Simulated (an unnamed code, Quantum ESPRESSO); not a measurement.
## Gd (Gadolinium): heat capacity C_V against temperature, fitted and tested on a withheld row

System: Gd (Gadolinium), 2 Gd in the cell, space group P6_3/mmc. Cell as run: a = 3.624, b = 3.624, c = 5.705 Å, angles 90.0, 90.0, 120.0°, 2 atoms.

Method: DFT PBE, scalar-relativistic, plane waves, PseudoDojo norm-conserving, 4f in core pseudopotentials (Quantum ESPRESSO 7.5). Settings shared by all rows: cutoff 44 Ry, 12×12×6 k-mesh, Marzari-Vanderbilt occupations, smearing width 0.02 Ry, 3×3×2 q-mesh, acoustic sum rule “crystal”, DOS mesh 14×14×8. The files freeze the 4f shell of Gd into the core, so its moment is left out. λ is 0.86 by Gaussian broadening on the dense mesh and 0.88 by the unnamed code's sums without a broadening; neither is converged in the meshes. These are harmonic frequencies at zero temperature: anharmonic shifts and linewidths and thermal expansion are left out. Spin-orbit coupling is left out, which can matter for the heavy elements here. The 4f electrons are frozen in the core as for a trivalent ion, so their moments and any magnetic order are left out. The relaxation ran at 44 Ry, under the 52 Ry recommended for these files; the stress of so short a basis can leave the cell about one per cent too small. The cutoff lies under the value recommended for these files.

Harmonic thermodynamic functions per atom, summed over the density of states scaled to three modes an atom; melting is ignored.

The table, with one value held back:

```
temperature (K)  heat capacity C_V (J/mol-atom/K)
              0                              0.00
             50                             17.10
            100                             22.54
            200                             24.31
            300                                 ?
            400                             24.78
            500                             24.84
            600                             24.87
            700                             24.89
            800                             24.90
            900                             24.91
           1000                             24.92
```

Q: What heat capacity C_V should the row at temperature = 300 K hold? Fit a suitable law to the other rows.

**Law.** At high temperature the harmonic heat capacity approaches 3R as C_V = 3R (1 − Θ²/20T² + b/T⁴), a parabola in 1/T², with Θ the second-moment Debye temperature. Only rows above 0.85 × 3R are used. In symbols, C_V = c0 + c1 w + c2 w², w = 10⁴/T², with heat capacity C_V in J/mol-atom/K.

**Fit.** Least squares on 9 rows gives c0 = 24.9421, c1 = -2.5736 and c2 = 0.1715.

```
temperature (K)         w  computed     fit  computed − fit
            100         1     22.54  22.540           0.000
            200      0.25     24.31  24.309           0.001
            400    0.0625     24.78  24.782          -0.002
            500      0.04     24.84  24.839           0.001
            600  0.027778     24.87  24.871          -0.001
            700  0.020408     24.89  24.890           0.000
            800  0.015625     24.90  24.902          -0.002
            900  0.012346     24.91  24.910           0.000
           1000      0.01     24.92  24.916           0.004
```

The intercept, 24.94, stands against 3R = 24.94 J/(mol K). From the linear term, Θ = √(−20 × 10⁴ c1 / c0) = 144 K.

**Prediction.** At temperature = 300 K, w = 0.11111, so the law predicts 24.658 J/mol-atom/K. The computed value is 24.66 J/mol-atom/K, within one unit of its last digit of the prediction. The row lies between fitted rows, so this is an interpolation. The miss is of the size of the rounding of the printed values.

Measured cost of this study's runs, whether or not they are used above (PBE, Gd, 2 atoms, k-mesh 12×12×6, cutoff 44 Ry, q-mesh 3×3×2), on shared hosts:

| program | run | hardware | wall time |
| --- | --- | --- | --- |
| Quantum ESPRESSO's ph.x | phonons by linear response | 8 MPI ranks of Intel Xeon at 2.70GHz | 33 min |
| Quantum ESPRESSO's matdyn.x | phonon density of states, Eliashberg function | 1 thread of Intel Xeon at 2.70GHz | 12 s |

Each time is that of one step. Some steps read the files of earlier runs, which need not all be listed here.

[Host names and launcher messages were left out of these logs when they were recorded.]

[Logs are printed without paths, hosts, clocks, repeated set-up lines and the standing remarks that a program may print on its own settings, such as how far it seeks lower states.]

[Hosts, paths, dates, database ids (printed as entryN), source tags and the programs' standing remarks are cut or masked in the printed files.]
